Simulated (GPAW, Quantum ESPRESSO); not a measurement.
## Near-edge structure at the O K edge of Sr2GaSbO6 (Fm-3m)

Aim: the near-edge shape at the O K edge of Sr2GaSbO6 (Fm-3m), and what the core hole does to it.

Main program and level: Quantum ESPRESSO 7.5; X-ray absorption near-edge structure, plane-wave PAW LDA, one-electron final states by a Lanczos continued fraction.

## (1) Set-up

Symmetry: Fm-3m, No. 225, cubic system. The conventional cell has a = 7.977 Å, b = 7.977 Å, c = 7.977 Å, α = 90.00°, β = 90.00°, γ = 90.00°. Nearest to Sb lie 6 O at 1.99 Å. Sr has 12 O at 2.82 Å nearest. Nearest to Ga lie 6 O at 2.00 Å. Nearest to O lie 1 Sb at 1.99 Å and 1 Ga at 2.00 Å and 4 Sr at 2.82 Å. Farther neighbours and most contacts between anions are not listed.

## (2) Ground state of the crystal

The ground state comes first: it tells whether the system has a gap, which decides how the excited electron is treated.

Input file scf.in:

```
&control
   calculation='scf', prefix='x', pseudo_dir='../pp', outdir='tmp', tprnfor=.true.
/
&system
   ibrav=0, nat=10, ntyp=5, nbnd=45
   ecutwfc=50, ecutrho=360
   occupations='smearing', smearing='mv', degauss=0.015
/
&electrons
   conv_thr=1.0e-07, electron_maxstep=120
   mixing_beta=0.5
/
ATOMIC_SPECIES
Sb 1.0 Sb.lda-n-kjpaw.UPF
Sr 1.0 Sr.lda-spn-kjpaw.UPF
Ga 1.0 Ga.lda-dnl-kjpaw.UPF
O3 1.0 O.lda-n-kjpaw.UPF
O 1.0 O.lda-n-kjpaw.UPF
CELL_PARAMETERS angstrom
  0.00000000 3.98871900 3.98871900
  3.98871900 0.00000000 3.98871900
  3.98871900 3.98871900 0.00000000
ATOMIC_POSITIONS crystal
Sb   0.50000000 0.50000000 0.50000000
Sr   0.75000000 0.75000000 0.75000000
Sr   0.25000000 0.25000000 0.25000000
Ga   0.00000000 0.00000000 0.00000000
O3   0.25011200 0.74988800 0.74988800
O    0.25011200 0.74988800 0.25011200
O    0.74988800 0.25011200 0.25011200
O    0.74988800 0.74988800 0.25011200
O    0.25011200 0.25011200 0.74988800
O    0.74988800 0.25011200 0.74988800
K_POINTS automatic
6 6 6 0 0 0
```

Input file Sb.lda-n-kjpaw.ld1.in:

```
&input
   title='Sb', zed=51., rel=1, iswitch=3, dft='PZ',
   config='[Kr] 5s2 5p3 4d10 5d-1'
/
&inputp
   file_pseudopw='Sb.lda-n-kjpaw.UPF', author='',
   lpaw=.true.,
   pseudotype=3,
   lloc=-1,
   rcloc=2.1,
   which_augfun='PSQ',
   rmatch_augfun_nc=.true.,
   nlcc=.true.,
   new_core_ps=.true.,
   rcore=2.0,
   tm=.true.,
   lgipaw_reconstruction=.true., use_paw_as_gipaw=.true.
/
6
5S  1  0  2.00  0.00  1.70  2.10  0.0
5S  1  0  0.00  6.30  1.70  2.10  0.0
5P  2  1  3.00  0.00  1.70  2.50  0.0
5P  2  1  0.00  6.30  1.70  2.50  0.0
5D  3  2  0.00  0.50  1.70  2.60  0.0
5D  3  2  0.00  4.30  1.70  2.60  0.0
```

Input file Sr.lda-spn-kjpaw.ld1.in:

```
&input
   title='Sr', zed=38., rel=1, iswitch=3, dft='PZ',
   config='[Kr] 5s2 5p0 4d-1'
/
&inputp
   file_pseudopw='Sr.lda-spn-kjpaw.UPF', author='',
   lpaw=.true.,
   pseudotype=3,
   lloc=-1,
   rcloc=1.9,
   which_augfun='PSQ',
   rmatch_augfun_nc=.true.,
   nlcc=.true.,
   new_core_ps=.true.,
   rcore=1.2,
   tm=.true.,
   lgipaw_reconstruction=.true., use_paw_as_gipaw=.true.
/
6
4S  1  0  2.00  0.00  1.30  1.50  0.0
5S  2  0  2.00  0.00  1.30  1.50  0.0
4P  2  1  6.00  0.00  1.40  1.60  0.0
5P  3  1  0.00  0.00  1.40  1.60  0.0
4D  3  2  0.00  0.05  1.20  1.70  0.0
4D  3  2  0.00  1.00  1.20  1.70  0.0
```

Input file Ga.lda-dnl-kjpaw.ld1.in:

```
&input
   title='Ga', zed=31., rel=1, iswitch=3, dft='PZ',
   config='[Ar] 4s2 4p1 3d10'
/
&inputp
   file_pseudopw='Ga.lda-dnl-kjpaw.UPF', author='',
   lpaw=.true.,
   pseudotype=3,
   lloc=-1,
   rcloc=1.9,
   which_augfun='PSQ',
   rmatch_augfun_nc=.true.,
   nlcc=.true.,
   new_core_ps=.true.,
   rcore=1.1,
   tm=.true.,
   lgipaw_reconstruction=.true., use_paw_as_gipaw=.true.
/
6
4S  1  0  2.00  0.00  1.30  2.20  0.0
4S  1  0  0.00  6.10  1.30  2.20  0.0
4P  2  1  1.00  0.00  1.30  2.20  0.0
4P  2  1  0.00  6.30  1.30  2.20  0.0
3D  3  2 10.00  0.00  1.30  1.70  0.0
3D  3  2  0.00 -1.30  1.30  1.70  0.0
```

Input file O.lda-n-kjpaw.ld1.in:

```
&input
   title='O', zed=8., rel=1, iswitch=3, dft='PZ',
   config='[He] 2s2 2p4'
/
&inputp
   file_pseudopw='O.lda-n-kjpaw.UPF', author='',
   lpaw=.true.,
   pseudotype=3,
   lloc=-1,
   rcloc=1.1,
   which_augfun='PSQ',
   rmatch_augfun_nc=.true.,
   nlcc=.true.,
   new_core_ps=.true.,
   rcore=0.7,
   tm=.true.,
   lgipaw_reconstruction=.true., use_paw_as_gipaw=.true.
/
4
2S  1  0  2.00  0.00  1.00  1.30  0.0
2S  1  0  0.00  1.00  1.00  1.30  0.0
2P  2  1  4.00  0.00  0.90  1.35  0.0
2P  2  1  0.00  0.05  0.90  1.35  0.0
```

On the command line:

```
OMP_NUM_THREADS=1 mpirun --oversubscribe --bind-to none -np 4 pw.x -nk 4 -in scf.in > scf.out
```

Output:

```text
     [... banner and references ...]
using ibrav=0 with symmetry is DISCOURAGED, use correct ibrav instead

     G-vector sticks info
     --------------------

     Using Slab Decomposition

     bravais-lattice index     =            0
     lattice parameter (alat)  =      10.6598  a.u.
     unit-cell volume          =     856.4991 (a.u.)^3
     number of atoms/cell      =           10
     number of atomic types    =            5
     number of electrons       =        74.00
     number of Kohn-Sham states=           45
     kinetic-energy cutoff     =      50.0000  Ry
     charge density cutoff     =     360.0000  Ry
     scf convergence threshold =      1.0E-07
     mixing beta               =       0.5000
     number of iterations used =            8  plain     mixing
     Exchange-correlation= SLA  PZ   NOGX NOGC
                           (   1   1   0   0   0   0   0)

     celldm(1)=  10.659757  celldm(2)=   0.000000  celldm(3)=   0.000000
     celldm(4)=   0.000000  celldm(5)=   0.000000  celldm(6)=   0.000000

     crystal axes: (cart. coord. in units of alat)
               a(1) = (   0.000000   0.707107   0.707107 )
               a(2) = (   0.707107   0.000000   0.707107 )
               a(3) = (   0.707107   0.707107   0.000000 )

     reciprocal axes: (cart. coord. in units 2 pi/alat)
               b(1) = ( -0.707107  0.707107  0.707107 )
               b(2) = (  0.707107 -0.707107  0.707107 )
               b(3) = (  0.707107  0.707107 -0.707107 )

     PseudoPot. #1 for Sb:     Pseudo is Projector augmented-wave + core cor, Zval =  5.0

     PseudoPot. #2 for Sr:     Pseudo is Projector augmented-wave + core cor, Zval = 10.0

     PseudoPot. #3 for Ga:     Pseudo is Projector augmented-wave + core cor, Zval = 13.0

     ../pp/O.lda-n-kjpaw.UPF
     Pseudo is Projector augmented-wave + core cor, Zval =  6.0
     Shape of augmentation charge: PSQ
     Using radial grid of 1095 points,  4 beta functions with:
                l(1) =   0
                l(2) =   0
                l(3) =   1
                l(4) =   1
     Q(r) pseudized with 0 coefficients

     ../pp/O.lda-n-kjpaw.UPF
     Pseudo is Projector augmented-wave + core cor, Zval =  6.0
     Shape of augmentation charge: PSQ
     Using radial grid of 1095 points,  4 beta functions with:
                l(1) =   0
                l(2) =   0
                l(3) =   1
                l(4) =   1
     Q(r) pseudized with 0 coefficients

     atomic species   valence    mass     pseudopotential
     Sb                5.00     1.00000     Sb( 1.00)
     Sr               10.00     1.00000     Sr( 1.00)
     Ga               13.00     1.00000     Ga( 1.00)
     O3                6.00     1.00000     O ( 1.00)
     O                 6.00     1.00000     O ( 1.00)

      8 Sym. Ops. (no inversion) found

   Cartesian axes

     site n.     atom                  positions (alat units)
         1        Sb     tau(   1) = (   0.7071068   0.7071068   0.7071068  )
         2        Sr     tau(   2) = (   1.0606602   1.0606602   1.0606602  )
         3        Sr     tau(   3) = (   0.3535534   0.3535534   0.3535534  )
         4        Ga     tau(   4) = (   0.0000000   0.0000000   0.0000000  )
         5        O3     tau(   5) = (   1.0605018   0.7071068   0.7071068  )
         6        O      tau(   6) = (   0.7071068   0.3537118   0.7071068  )
         7        O      tau(   7) = (   0.3537118   0.7071068   0.7071068  )
         8        O      tau(   8) = (   0.7071068   0.7071068   1.0605018  )
         9        O      tau(   9) = (   0.7071068   0.7071068   0.3537118  )
        10        O      tau(  10) = (   0.7071068   1.0605018   0.7071068  )

     number of k points=    30  Marzari-Vanderbilt smearing, width (Ry)=  0.0150
                       cart. coord. in units 2pi/alat
        k(    1) = (   0.0000000   0.0000000   0.0000000), wk =   0.0092593
[...]
Davidson diagonalization with overlap
     ethr =  1.53E-03,  avg # of iterations =  2.0

     WARNING: integrated charge=    74.00575356, expected=    74.00000000

     total energy              =   -1359.59732199 Ry
     estimated scf accuracy    <       0.13515870 Ry

     iteration #  4     ecut=    50.00 Ry     beta= 0.50
     Davidson diagonalization with overlap
     ethr =  1.83E-04,  avg # of iterations = 10.8

     WARNING: integrated charge=    74.00315993, expected=    74.00000000

     total energy              =   -1359.71839615 Ry
     estimated scf accuracy    <       0.34645228 Ry

     iteration #  5     ecut=    50.00 Ry     beta= 0.50
     Davidson diagonalization with overlap
     ethr =  1.83E-04,  avg # of iterations =  4.3

     WARNING: integrated charge=    74.00194231, expected=    74.00000000

     total energy              =   -1359.70657782 Ry
     estimated scf accuracy    <       0.06351438 Ry

[...]
WARNING: integrated charge=    74.00443003, expected=    74.00000000

[...]
WARNING: integrated charge=    74.00637625, expected=    74.00000000

[...]
c_bands:  1 eigenvalues not converged
[...]
c_bands:  1 eigenvalues not converged
[...]
c_bands:  1 eigenvalues not converged
[...]
total energy              =   -1359.74463520 Ry
[...]
iteration # 15     ecut=    50.00 Ry     beta= 0.50
     Davidson diagonalization with overlap
     ethr =  2.19E-09,  avg # of iterations =  1.1

     WARNING: integrated charge=    74.00506715, expected=    74.00000000

     total energy              =   -1359.74461077 Ry
     estimated scf accuracy    <       0.00000107 Ry

     iteration # 16     ecut=    50.00 Ry     beta= 0.50
     Davidson diagonalization with overlap
     ethr =  1.45E-09,  avg # of iterations =  4.0

     WARNING: integrated charge=    74.00506676, expected=    74.00000000

     total energy              =   -1359.74457711 Ry
     estimated scf accuracy    <       0.00000025 Ry

     iteration # 17     ecut=    50.00 Ry     beta= 0.50
     Davidson diagonalization with overlap
     ethr =  3.39E-10,  avg # of iterations =  2.0

     End of self-consistent calculation

          k = 0.0000 0.0000 0.0000 (  5029 PWs)   bands (ev):

   -24.1859 -24.1368 -10.0308  -8.2385  -8.2385  -8.2384  -7.6853  -7.6853
    -6.4353  -6.4353  -6.4353  -6.2179  -6.2179  -6.2179  -4.7345  -4.7345
    -4.7345  -4.3865  -4.3864  -1.6198   2.9385   2.9385   2.9386   5.6832
     5.6832   5.6832   7.2421   7.2422   7.2830   7.2830   7.2830   7.6118
     7.6119   7.6119   8.4077   8.4078   8.4078   8.9163  13.6476  13.6476
    13.9032  13.9032  13.9032  14.3600  15.6934

     [... bands of 29 further k-points ...]

     the Fermi energy is     8.9083 ev

     WARNING: integrated charge=    74.00506240, expected=    74.00000000

!    total energy              =   -1359.74459398 Ry
     total all-electron energy =    -30436.829206 Ry
     estimated scf accuracy    <       0.00000003 Ry
     smearing contrib. (-TS)   =       0.00004745 Ry
     internal energy E=F+TS    =   -1359.74464143 Ry

     The total energy is F=E-TS. E is the sum of the following terms:
     one-electron contribution =    -161.31194730 Ry
     hartree contribution      =     137.70672324 Ry
     xc contribution           =    -136.55147180 Ry
     ewald contribution        =    -360.62004726 Ry
     one-center paw contrib.   =    -838.96789831 Ry

     convergence has been achieved in  17 iterations

     Forces acting on atoms (cartesian axes, Ry/au):

     atom    1 type  1   force =    -0.00000070   -0.00000000    0.00000000
     atom    2 type  2   force =    -0.00000083   -0.00000000    0.00000000
     atom    3 type  2   force =    -0.00000083   -0.00000000    0.00000000
     atom    4 type  3   force =    -0.00000337   -0.00000000    0.00000000
     atom    5 type  4   force =     0.00531149    0.00000000   -0.00000000
     atom    6 type  5   force =    -0.00000012   -0.00529843    0.00000000
     atom    7 type  5   force =    -0.00530527   -0.00000000    0.00000000
     atom    8 type  5   force =    -0.00000012    0.00000000    0.00529843
     atom    9 type  5   force =    -0.00000012   -0.00000000   -0.00529843
     atom   10 type  5   force =    -0.00000012    0.00529843    0.00000000

     Total force =     0.012987     Total SCF correction =     0.000102

     XML data file, charge density, pseudopotentials, collected wavefunctions

=------------------------------------------------------------------------------=
   JOB DONE.
=------------------------------------------------------------------------------=
```

It took 99 s on 4 MPI ranks of Arm Neoverse V1, shared host; peak memory 0.24 GiB.

Absorbing atoms carry a label of their own (element plus a letter or digit), as the spectrum program needs them as separate species.

On this mesh the highest filled and lowest empty levels lie 0.51 eV apart, but the smearing tails reach them, so the set-up went on as for a metal, with the excited electron kept in a neutral cell.

## (3) Spectrum without a core hole, O atom 5

Without a hole the spectrum is the empty density of states of the right symmetry on the absorber, weighted by matrix elements. It needs only the small cell and serves as the baseline.

The absorber has 1 Sb at 1.99 Å and 1 Ga at 2.00 Å (linear, site symmetry 4mm).

Input file xspectra.in:

```
&input_xspectra
   calculation='xanes_dipole', edge='K'
   prefix='x', outdir='tmp', xiabs=4, xe0=8.9083
   xonly_plot=.false., x_save_file='xanes.sav'
   xniter=3000, xcheck_conv=20, xerror=0.005
   xcoordcrys=.false., xepsilon(1)=1, xepsilon(2)=0, xepsilon(3)=0
/
&plot
   xnepoint=413, xemin=-10, xemax=45, terminator=.true., cut_occ_states=.true.
   xgamma=0.4
/
&pseudos
   filecore='../O.wfc'
/
&cut_occ
   cut_desmooth=0.1, cut_stepl=0.05, cut_stepu=0.05, cut_ierror=1e-5
/
7 7 7 0 0 0
```

On the command line:

```
OMP_NUM_THREADS=1 mpirun --oversubscribe --bind-to none -np 4 xspectra.x -nk 4 -in xspectra.in > xspectra.out
```

Output:

```text
     [... banner and references ...]
Reading input_file

     calculation: xanes_dipole

     xepsilon  [cartesian coordinates]:   1.000000   0.000000   0.000000

     xonly_plot: FALSE
        => complete calculation: Lanczos + spectrum plot

     filecore (core-wavefunction file): ../O.wfc

     main plot parameters:
        cut_occ_states: TRUE
        gamma_mode:  constant
        -> using xgamma [eV]:  0.40
        xemin [eV]: -10.00
        xemax [eV]:  45.00
        xnepoint:  413
        xe0 [eV]:   8.908300 (energy zero read in input file)

[...]
Results of STEP 1 successfully written in x_save_file
     x_save_file name:
     ->  xanes.sav
     x_save_file version:  2

     ... End STEP 1 ...

     ... Begin STEP 2 ...

     The spectrum is calculated using the following parameters:
        xe0 [eV]:    8.9083
        the occupied states are elimintate from the spectrum
        xemin [eV]: -10.00
        xemax [eV]:  45.00
        xnepoint:  413
        constant broadening parameter [eV]:    0.400
        Core level energy [eV]:  -543.1
         (from electron binding energy of neutral atoms in X-ray data booklet)

     Cross-section successfully written in xanes.dat

     ... End STEP 2 ...

                                END JOB XSpectra
```

It took 6.2 min on 4 MPI ranks; peak memory 0.18 GiB; 25 min of CPU time.

The O K spectrum, O atom 5, no core hole (energy from the energy zero of the input (xe0, at the border of filled and empty states); intensity scaled to a mean of 1 over the first 20 eV; the points at xe0, where the cut of filled states can leave a spike, are interpolated):

| E (eV) | intensity |
| --- | --- |
| -2.0 | 0.03 |
| -1.0 | 0.04 |
| 0.0 | 0.06 |
| 1.0 | 0.12 |
| 2.0 | 0.24 |
| 3.0 | 0.49 |
| 4.0 | 0.70 |
| 5.0 | 0.67 |
| 6.0 | 1.03 |
| 7.0 | 1.54 |
| 8.0 | 2.13 |
| 9.0 | 1.78 |
| 10.0 | 2.14 |
| 11.0 | 1.26 |
| 12.0 | 1.88 |
| 13.0 | 1.83 |
| 14.0 | 1.43 |
| 15.0 | 0.54 |
| 16.0 | 0.43 |
| 17.0 | 0.42 |
| 18.0 | 0.50 |
| 19.0 | 0.72 |
| 20.0 | 0.75 |
| 21.0 | 0.90 |
| 22.0 | 0.63 |
| 23.0 | 0.56 |
| 24.0 | 0.49 |
| 25.0 | 0.62 |
| 26.0 | 0.60 |
| 27.0 | 0.48 |
| 28.0 | 0.48 |
| 29.0 | 0.58 |
| 30.0 | 0.63 |
| 31.0 | 0.55 |
| 32.0 | 0.75 |

Main maxima below 24 eV (height): 3.8 eV (0.74), 7.9 eV (2.17), 9.9 eV (2.22), 12.7 eV (1.95), 18.8 eV (0.72) and 21.0 eV (0.90). A K edge sees empty p states on the absorber.

## (4) Another broadening

The final state's lifetime shortens with energy, so measured features broaden above the edge; the saved Lanczos coefficients are redrawn with a width that grows.

Input file xspectra_plot.in:

```
&input_xspectra
   calculation='xanes_dipole', edge='K'
   prefix='x', outdir='tmp', xiabs=4, xe0=8.9083
   xonly_plot=.true., x_save_file='xanes.sav'
   xniter=3000, xcheck_conv=20, xerror=0.005
   xcoordcrys=.false., xepsilon(1)=1, xepsilon(2)=0, xepsilon(3)=0
/
&plot
   xnepoint=413, xemin=-10, xemax=45, terminator=.true., cut_occ_states=.true.
   gamma_mode='variable', gamma_energy(1)=4, gamma_energy(2)=25, gamma_value(1)=0.3, gamma_value(2)=2.5
/
&pseudos
   filecore='../O.wfc'
/
&cut_occ
   cut_desmooth=0.1, cut_stepl=0.05, cut_stepu=0.05, cut_ierror=1e-5
/
7 7 7 0 0 0
```

On the command line:

```
OMP_NUM_THREADS=1 xspectra.x -in xspectra_plot.in > xspectra_plot.out
```

Output:

```text
     [... banner and references ...]
Reading input_file
     -------------------------------------------------------------------------

     calculation: xanes_dipole

     xonly_plot: TRUE
        => only the spectrum plot

     main plot parameters:
        cut_occ_states: TRUE
        gamma_mode:  variable
        -> first, constant up to point ( 4.00, 0.30) [eV]
        -> then, linear up to point (25.00, 2.50) [eV]
        -> finally, constant up to xemax
        xemin [eV]: -10.00
        xemax [eV]:  45.00
        xnepoint:  413
[...]
xemin [eV]: -10.00
        xemax [eV]:  45.00
        xnepoint:  413
        energy-dependent broadening parameter:
         -> first, constant up to point ( 4.00, 0.30) [eV]
         -> then, linear up to point (25.00, 2.50) [eV]
         -> finally, constant up to xemax
        Core level energy [eV]:  -543.1
         (from electron binding energy of neutral atoms in X-ray data booklet)

     Cross-section successfully written in xanes.dat

     -------------------------------------------------------------------------
                                END JOB XSpectra
     -------------------------------------------------------------------------
[key lines of the parts left out:]
Fermi level [eV]:   8.9163
```

The job ended after 8.7 s (1 MPI rank; peak memory 0.05 GiB).

With a Lorentzian half width 0.3 eV up to 4 eV, rising linearly to 2.5 eV at 25 eV, the maxima are 3.9 eV (0.80), 7.9 eV (1.92), 9.6 eV (1.82), 12.2 eV (1.61) and 20.3 eV (0.72).

## (5) Reference energy of the cell

The photon energy needs a difference of total energies, so the cell and mesh of the coming hole run are first run without a hole.

Edit scf.in of step 2 so:

```diff
@@ -4,3 +4,3 @@
 &system
-   ibrav=0, nat=10, ntyp=5, nbnd=45
+   ibrav=0, nat=10, ntyp=4, nbnd=45
    ecutwfc=50, ecutrho=360
@@ -16,3 +16,2 @@
 Ga 1.0 Ga.lda-dnl-kjpaw.UPF
-O3 1.0 O.lda-n-kjpaw.UPF
 O 1.0 O.lda-n-kjpaw.UPF
@@ -27,3 +26,3 @@
 Ga   0.00000000 0.00000000 0.00000000
-O3   0.25011200 0.74988800 0.74988800
+O    0.25011200 0.74988800 0.74988800
 O    0.25011200 0.74988800 0.25011200
```

On the command line:

```
OMP_NUM_THREADS=1 mpirun --oversubscribe --bind-to none -np 4 pw.x -nk 4 -in scf.in > scf.out
```

Output:

```text
     [... banner and references ...]
[banner, memory and clock lines left out]
using ibrav=0 with symmetry is DISCOURAGED, use correct ibrav instead

     G-vector sticks info

     bravais-lattice index     =            0
     lattice parameter (alat)  =      10.6598  a.u.
     unit-cell volume          =     856.4991 (a.u.)^3
     number of atoms/cell      =           10
     number of atomic types    =            4
[...]
atom    1 type  1   force =    -0.00000000   -0.00000000    0.00000000
     atom    2 type  2   force =    -0.00000000   -0.00000000    0.00000000
     atom    3 type  2   force =    -0.00000000    0.00000000    0.00000000
[...]
atom    9 type  4   force =     0.00000000   -0.00000000   -0.00532777
     atom   10 type  4   force =    -0.00000000    0.00532777    0.00000000

     Total force =     0.013050     Total SCF correction =     0.000217

     XML data file, charge density, pseudopotentials, collected wavefunctions
[key lines of the parts left out:]
!    total energy              =   -1359.74459862 Ry
the Fermi energy is     8.9079 ev
convergence has been achieved in  14 iterations
```

Elapsed: 50 s, on 4 MPI ranks; peak memory 0.22 GiB; 3.3 min of CPU time.

Reference energy: -414114.158 eV with the cores included.

(Continued in part 2 of 3.)

[Banner, clock and machine lines of the logs are left out without a mark of their own.]

[Logs are printed without paths, hosts, clocks, repeated set-up lines and the standing remarks that a program may print on its own settings, such as how far it seeks lower states.]

[Hosts, paths, dates, database ids (printed as entryN), source tags and the programs' standing remarks are cut or masked in the printed files.]

[Lists of maxima count a maximum above −3 eV only where it reaches 4 % of the highest in the window and stands out from its surroundings by 2 % of it (1.5 % where it reaches 55 %); shoulders and weaker maxima are passed over, and of the rest the first, up to two pre-edge ones and the few strongest are named.]
